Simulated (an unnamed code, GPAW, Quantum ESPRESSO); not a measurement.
# Monolayer T-SnO2: surface electronic structure, part 3 of 7

Wanted: the bands by layer, the work function or ionisation potential, and valence spectra of monolayer T-SnO2. Spin–orbit coupling is left out of the bands unless a step names it.

unnamed code, Quantum ESPRESSO 7.5 and GPAW 26.7.0; DFT, LDA, plane-wave PAW, default files, scalar-relativistic (the session's first sound run).

So far, gap on the k-mesh (eV): step 2 (the crystal that the slab is cut from) 1.77.

## Step 4: Bands by layer (continued)

Sums over each group's atoms; a table of it gives point samples, which can step over narrow peaks. DOS of the group against E, zero at the valence-band maximum; values in states/eV:

| E (eV) | layer 1: O 2p | layer 3: O 2p | layer 2: Sn 5p | layer 2: Sn 5s | layer 1: O 2s | layer 3: O 2s | layer 2: Sn 4d |
| --- | --- | --- | --- | --- | --- | --- | --- |
| -21 | 0 | 0 | 0 | 0 | 0 | 0 | 0 |
| -20 | 0.0178 | 0.0178 | 0.0338 | 0.00921 | 0.142 | 0.142 | 1.85 |
| -19 | 0.00373 | 0.00373 | 0.00461 | 7.9e-4 | 0.00211 | 0.00211 | 3.56 |
| -18 | 4.6e-4 | 4.6e-4 | 0.00203 | 0.0172 | 0.0176 | 0.0176 | 0.0136 |
| -17 | 0.00745 | 0.00745 | 0.146 | 0.0648 | 0.219 | 0.219 | 0.0488 |
| -16 | 0.00289 | 0.00289 | 0.0834 | 0.00367 | 0.155 | 0.155 | 0.0355 |
| -15 | 0.00325 | 0.00325 | 0.105 | 0.00441 | 0.412 | 0.412 | 0.160 |
| -14 | 4.7e-6 | 4.7e-6 | 8.8e-6 | 4.5e-5 | 3.5e-4 | 3.5e-4 | 1.9e-4 |
| -13 | 0 | 0 | 0 | 0 | 0 | 0 | 0 |
| -12 | 0 | 0 | 0 | 0 | 0 | 0 | 0 |
| -11 | 0 | 0 | 0 | 0 | 0 | 0 | 0 |
| -10 | 0 | 0 | 0 | 0 | 0 | 0 | 0 |
| -9 | 0 | 0 | 0 | 0 | 0 | 0 | 0 |
| -8 | 0 | 0 | 0 | 0 | 0 | 0 | 0 |
| -7 | 1.6e-4 | 1.6e-4 | 0 | 2.8e-4 | 0 | 0 | 0 |
| -6 | 0.250 | 0.250 | 0.00232 | 0.340 | 0.0356 | 0.0356 | 0.00483 |
| -5 | 0.0776 | 0.0776 | 9.4e-4 | 0.0834 | 0.0199 | 0.0199 | 1.0e-3 |
| -4 | 0.946 | 0.946 | 0.525 | 0.0915 | 0.0818 | 0.0818 | 0.0160 |
| -3 | 0.855 | 0.855 | 0.334 | 0.00524 | 0.0297 | 0.0297 | 0.0121 |
| -2 | 0.477 | 0.477 | 0.111 | 0.00316 | 0.00843 | 0.00843 | 0.00776 |
| -1 | 0.465 | 0.465 | 0.0579 | 0.00173 | 0.00523 | 0.00523 | 0.0103 |
| 0 | 1.90 | 1.90 | 0.00975 | 0.00447 | 0.00324 | 0.00324 | 0.0275 |
| 1 | 0 | 0 | 0 | 0 | 0 | 0 | 0 |
| 2 | 0 | 0 | 0 | 0 | 0 | 0 | 0 |
| 3 | 0.00656 | 0.00656 | 1.7e-4 | 0.0219 | 0.00346 | 0.00346 | 8.5e-5 |
| 4 | 0.0592 | 0.0592 | 0.0200 | 0.132 | 0.0233 | 0.0233 | 3.4e-4 |
| 5 | 0.0710 | 0.0710 | 0.0195 | 0.143 | 0.0192 | 0.0192 | 3.1e-4 |
| 6 | 0.299 | 0.299 | 0.0819 | 0.687 | 0.0300 | 0.0300 | 0.00109 |
| 7 | 0.0100 | 0.0100 | 0.0734 | 0.00977 | 0.00680 | 0.00680 | 1.5e-4 |
| 8 | 0.0325 | 0.0325 | 0.465 | 0.00123 | 0.0379 | 0.0379 | 4.6e-4 |
| 9 | 0.0382 | 0.0382 | 0.415 | 0.0807 | 0.0166 | 0.0166 | 5.3e-4 |
| 10 | 0.0943 | 0.0943 | 0.620 | 0.0278 | 0.0172 | 0.0172 | 5.7e-4 |
| 11 | 0.0246 | 0.0246 | 0.153 | 0.0102 | 0.00482 | 0.00482 | 9.3e-5 |

Simulated valence spectra by photon energy, shown to 13 eV, since a deeper line would dwarf them at some energies; the 100 % can be that line's tail at the edge; this run's widths, added to any smearing of the DOS itself: Gaussian 0.45 eV, Lorentzian 0.05 eV plus 0.08 an eV of depth. Table of intensity by binding energy, zero at the valence-band maximum; values in % of the maximum within 13 eV:

| binding energy (eV) | 21.2 eV | 100 eV | 1486.7 eV | 5414.7 eV | 5950 eV |
| --- | --- | --- | --- | --- | --- |
| -1.0 | 1.09 | 1.23 | 6.17 | 3.35 | 3.05 |
| -0.5 | 4.84 | 4.99 | 9.74 | 4.63 | 4.20 |
| 0.0 | 71.0 | 71.0 | 65.9 | 22.3 | 19.8 |
| 0.5 | 84.0 | 84.2 | 92.2 | 33.4 | 29.7 |
| 1.0 | 35.5 | 35.7 | 47.4 | 23.9 | 22.0 |
| 1.5 | 41.0 | 41.2 | 54.9 | 31.8 | 29.6 |
| 2.0 | 26.3 | 26.4 | 42.7 | 28.5 | 26.8 |
| 2.5 | 26.5 | 26.6 | 48.6 | 35.4 | 33.4 |
| 3.0 | 29.8 | 30.0 | 60.7 | 47.6 | 45.2 |
| 3.5 | 28.2 | 29.1 | 71.7 | 60.4 | 57.6 |
| 4.0 | 27.2 | 28.5 | 79.1 | 72.8 | 70.0 |
| 4.5 | 14.6 | 16.0 | 55.5 | 56.2 | 54.6 |
| 5.0 | 7.41 | 8.96 | 43.0 | 49.1 | 48.3 |
| 5.5 | 7.44 | 9.17 | 49.1 | 62.1 | 61.6 |
| 6.0 | 9.57 | 11.6 | 63.3 | 88.3 | 88.1 |
| 6.5 | 9.37 | 11.1 | 63.3 | 91.5 | 91.4 |
| 7.0 | 3.62 | 4.53 | 32.4 | 38.6 | 38.2 |
| 7.5 | 1.32 | 1.95 | 21.2 | 17.9 | 17.1 |
| 8.0 | 0.724 | 1.32 | 19.5 | 13.3 | 12.5 |
| 8.5 | 0.481 | 1.11 | 19.9 | 12.2 | 11.3 |
| 9.0 | 0.352 | 1.03 | 21.3 | 12.3 | 11.2 |
| 9.5 | 0.272 | 1.03 | 23.3 | 13.0 | 11.8 |
| 10.0 | 0.219 | 1.08 | 25.9 | 14.1 | 12.8 |
| 10.5 | 0.181 | 1.18 | 29.3 | 15.7 | 14.2 |
| 11.0 | 0.152 | 1.33 | 33.6 | 17.9 | 16.2 |
| 11.5 | - | 1.56 | 39.3 | 20.9 | 18.9 |
| 12.0 | - | 1.91 | 47.0 | 25.1 | 22.7 |
| 12.5 | - | 2.45 | 58.2 | 31.3 | 28.3 |

Maxima picked by a test of local sharpness, so broad peaks and shoulders can be missing; peaks within 0.45 eV of a curve's cut are left out. Valence peaks, by row:

| photon energy (eV) | binding energy (eV) | height (% of the maximum within 13 eV) | main shell | its share (%) |
| --- | --- | --- | --- | --- |
| 21.2 | 6.255 | 10.47 | O 2p | 99.44 |
| 21.2 | 3.005 | 29.87 | O 2p | 95.64 |
| 21.2 | 1.355 | 45.02 | O 2p | 98.52 |
| 21.2 | 0.2548 | 100 | O 2p | 99.85 |
| 100 | 19.4 | 50.2 | Sn 4d | 92.19 |
| 100 | 14.85 | 17.75 | O 2s | 77.16 |
| 100 | 6.255 | 12.5 | O 2p | 82.6 |
| 100 | 3.055 | 30.09 | O 2p | 94.03 |
| 100 | 1.355 | 45.34 | O 2p | 96.99 |
| 100 | 0.2548 | 100 | O 2p | 99 |
| 1487 | 19.35 | 2269 | Sn 4d | 98.55 |
| 1487 | 14.9 | 311.4 | Sn 4d | 57.37 |
| 1487 | 6.305 | 69.02 | Sn 5s | 56.65 |
| 1487 | 3.955 | 79.84 | Sn 5p | 27.17 |
| 1487 | 1.355 | 58.66 | O 2p | 42.01 |
| 1487 | 0.3548 | 100 | O 2p | 54.39 |
| 5415 | 19.35 | 1085 | Sn 4d | 97.59 |
| 5415 | 14.9 | 178.8 | Sn 4d | 47.32 |
| 5415 | 6.305 | 100 | Sn 5s | 85.25 |
| 5415 | 4.005 | 73.08 | Sn 5p | 43.76 |
| 5415 | 1.405 | 32.78 | Sn 5p | 42.88 |
| 5415 | 0.4048 | 35.02 | Sn 4d | 56.97 |
| 5950 | 19.35 | 962.1 | Sn 4d | 97.43 |
| 5950 | 14.9 | 163 | Sn 4d | 45.96 |
| 5950 | 6.305 | 100 | Sn 5s | 86.65 |
| 5950 | 4.005 | 70.27 | Sn 5p | 44.16 |
| 5950 | 1.405 | 30.48 | Sn 5p | 44.73 |
| 5950 | 0.4048 | 31.09 | Sn 4d | 56.8 |

From the valence-band maximum. Table of planar mean, electrostatic potential by z:

z (Å), planar mean, electrostatic potential (eV) and a bar from the least value:
```
        0       8.69 ##############################
        1       8.69 ##############################
        2       8.69 ##############################
        3       8.69 ##############################
        4       8.69 ##############################
        5       8.69 ##############################
        6       8.58 ##############################
        7       3.73 ####################
        8      -6.44 
        9      -5.98 #
       10       3.15 ###################
       11       8.57 ##############################
       12       8.69 ##############################
       13       8.69 ##############################
       14       8.69 ##############################
       15       8.69 ##############################
       16       8.69 ##############################
```

The intensity has structure finer than the step of the table below, so its rows give means over 1 eV, whole bins alone (the curve runs from -22.2 to 1.47 eV). Peaks (eV: height): O K -0.3: 99.4; O K, E along x -0.4: 76.0; O K, E along y -0.4: 76.0; O K, E along z -0.1: 180.

Shapes are the site's partial DOS without matrix elements, which overweights lines from ligand s bands. Intensity against emission energy less the core level's binding energy, zero at the valence-band maximum; means over each step; values in % of the unpolarised maximum:

| emission energy less the core level's binding energy (eV) | O K | O K, E along x | O K, E along y | O K, E along z |
| --- | --- | --- | --- | --- |
| -21 | 0.357 | 0.294 | 0.294 | 0.484 |
| -20 | 0.723 | 0.648 | 0.648 | 0.872 |
| -19 | 0.679 | 0.660 | 0.660 | 0.716 |
| -18 | 0.430 | 0.358 | 0.358 | 0.576 |
| -17 | 0.427 | 0.300 | 0.300 | 0.682 |
| -16 | 0.364 | 0.287 | 0.287 | 0.519 |
| -15 | 0.307 | 0.309 | 0.309 | 0.304 |
| -14 | 0.235 | 0.257 | 0.257 | 0.191 |
| -13 | 0.189 | 0.209 | 0.209 | 0.148 |
| -12 | 0.204 | 0.232 | 0.232 | 0.148 |
| -11 | 0.253 | 0.296 | 0.296 | 0.167 |
| -10 | 0.345 | 0.415 | 0.415 | 0.206 |
| -9 | 0.539 | 0.669 | 0.669 | 0.278 |
| -8 | 1.12 | 1.46 | 1.46 | 0.436 |
| -7 | 5.12 | 7.12 | 7.12 | 1.11 |
| -6 | 10.3 | 14.0 | 14.0 | 2.80 |
| -5 | 10.3 | 12.4 | 12.4 | 6.24 |
| -4 | 26.1 | 29.6 | 29.6 | 19.0 |
| -3 | 30.9 | 36.6 | 36.6 | 19.6 |
| -2 | 32.9 | 36.6 | 36.6 | 25.5 |
| -1 | 53.6 | 52.3 | 52.3 | 56.1 |
| 0 | 64.3 | 37.0 | 37.0 | 119 |

Sums over each group's atoms; left-over states aren't shared out by site. Site centres, by row:

| group | element | shell | occupied states | centre of occupied part (eV) | centre up to the window's top (eV) |
| --- | --- | --- | --- | --- | --- |
| layer 1 | O | 2s | 1.751 | -15.01 | -12.53 |
| layer 1 | O | 2p | 5.009 | -2.232 | -1.039 |
| layer 2 | Sn | 5s | 0.9147 | -8.448 | -0.7507 |
| layer 2 | Sn | 5p | 1.416 | -8.6 | 3.124 |
| layer 2 | Sn | 4d | 9.994 | -19.12 | -19.1 |
| layer 3 | O | 2s | 1.751 | -15.01 | -12.53 |
| layer 3 | O | 2p | 5.009 | -2.232 | -1.039 |

The spectra weight each projected shell by its atomic cross section (Dirac–Hartree–Slater) and angular factor, for unpolarised light with the analyser at 54.7° from the beam. Broadening, on top of any smearing of the DOS itself: a Gaussian of 0.45 eV and a Lorentzian of 0.05 eV plus 0.08 times the binding energy (full widths), Fermi edge at 20 K. Each atom is damped by exp[−depth/(λ cos θ)], θ = 45° from the normal, λ from the universal curve. Curves are cut 10 eV under the photon energy, above any shell that the free atom's threshold puts out of reach, or at the lower edge of the window: 11.2 eV at 21.2 eV, 22.3 eV at 100 eV, 22.3 eV at 1486.7 eV, 22.3 eV at 5414.7 eV and 22.3 eV at 5950 eV. Dipole terms alone, which is rough above 3 keV; no background, satellites or final-state effects.

How the area divides among the shells (%):

| shell | 21.2 eV | 100 eV | 1486.7 eV | 5414.7 eV | 5950 eV |
| --- | --- | --- | --- | --- | --- |
| O 2s | 0.0 | 15.9 | 8.0 | 10.0 | 10.2 |
| O 2p | 98.0 | 50.4 | 1.6 | 0.5 | 0.5 |
| Sn 5s | 0.0 | 0.5 | 1.4 | 5.8 | 6.5 |
| Sn 5p | 1.9 | 0.3 | 1.3 | 3.7 | 3.9 |
| Sn 4d | 0.0 | 32.9 | 87.8 | 80.1 | 78.8 |

Regions along c: top from 10.0 to 13.5 Å, middle from 7.9 to 9.1 Å.

States with weight above 0.08 nearest the zero at K of the zone, within the window kept, -6.5 to 5.3 eV (levels that the program groups as degenerate share a row):

| E (eV) | weight, total | weight, top | weight, middle |
| --- | --- | --- | --- |
| -3.70 | 2.00 | 0.10 | 0.56 |
| -2.75 | 1.00 | 0.04 | 0.12 |
| -0.15 | 2.00 | 0.18 | 0.41 |

States with weight above 0.08 nearest the zero at Γ of the zone, within the window kept, -6.5 to 5.3 eV (levels that the program groups as degenerate share a row):

| E (eV) | weight, total | weight, top | weight, middle |
| --- | --- | --- | --- |
| -3.49 | 1.00 | 0.10 | 0.32 |
| -1.24 | 2.00 | 0.05 | 0.28 |
| -0.70 | 1.00 | 0.12 | 0.26 |
| -0.68 | 2.00 | 0.05 | 0.33 |
| 2.94 | 1.00 | 0.10 | 0.28 |

States with weight above 0.08 nearest the zero at M of the zone, within the window kept, -6.5 to 5.3 eV (levels that the program groups as degenerate share a row):

| E (eV) | weight, total | weight, top | weight, middle |
| --- | --- | --- | --- |
| -6.43 | 1.00 | 0.03 | 0.34 |
| -4.42 | 1.00 | 0.05 | 0.23 |
| -3.07 | 1.00 | 0.02 | 0.24 |
| -1.24 | 1.00 | 0.10 | 0.23 |
| -0.34 | 1.00 | 0.03 | 0.11 |
| -0.13 | 1.00 | 0.10 | 0.26 |

The largest force component on a free atom is 0.019 eV/Å, so the atoms are at rest for these settings too.

The run (unnamed code, SCF, states at listed k-points, fields at the nuclei and DOS, LDA, SnO2, 3 atoms, k-mesh 12×12×1, cutoff 420 eV) took 2.8 s on 4 threads of AMD EPYC 7R13 (Zen 3), shared host.

[end of part 3 of 7]

[Logs are printed without paths, hosts, clocks, repeated set-up lines and the standing remarks that a program may print on its own settings, such as how far it seeks lower states.]

[Hosts, paths, dates, database ids (printed as entryN), source tags and the programs' standing remarks are cut or masked in the printed files.]

[Maps of the electrostatic potential energy from the unnamed code leave out the sawtooth potential of an applied field or a dipole correction, so their vacuum need not be flat; work functions include it.]
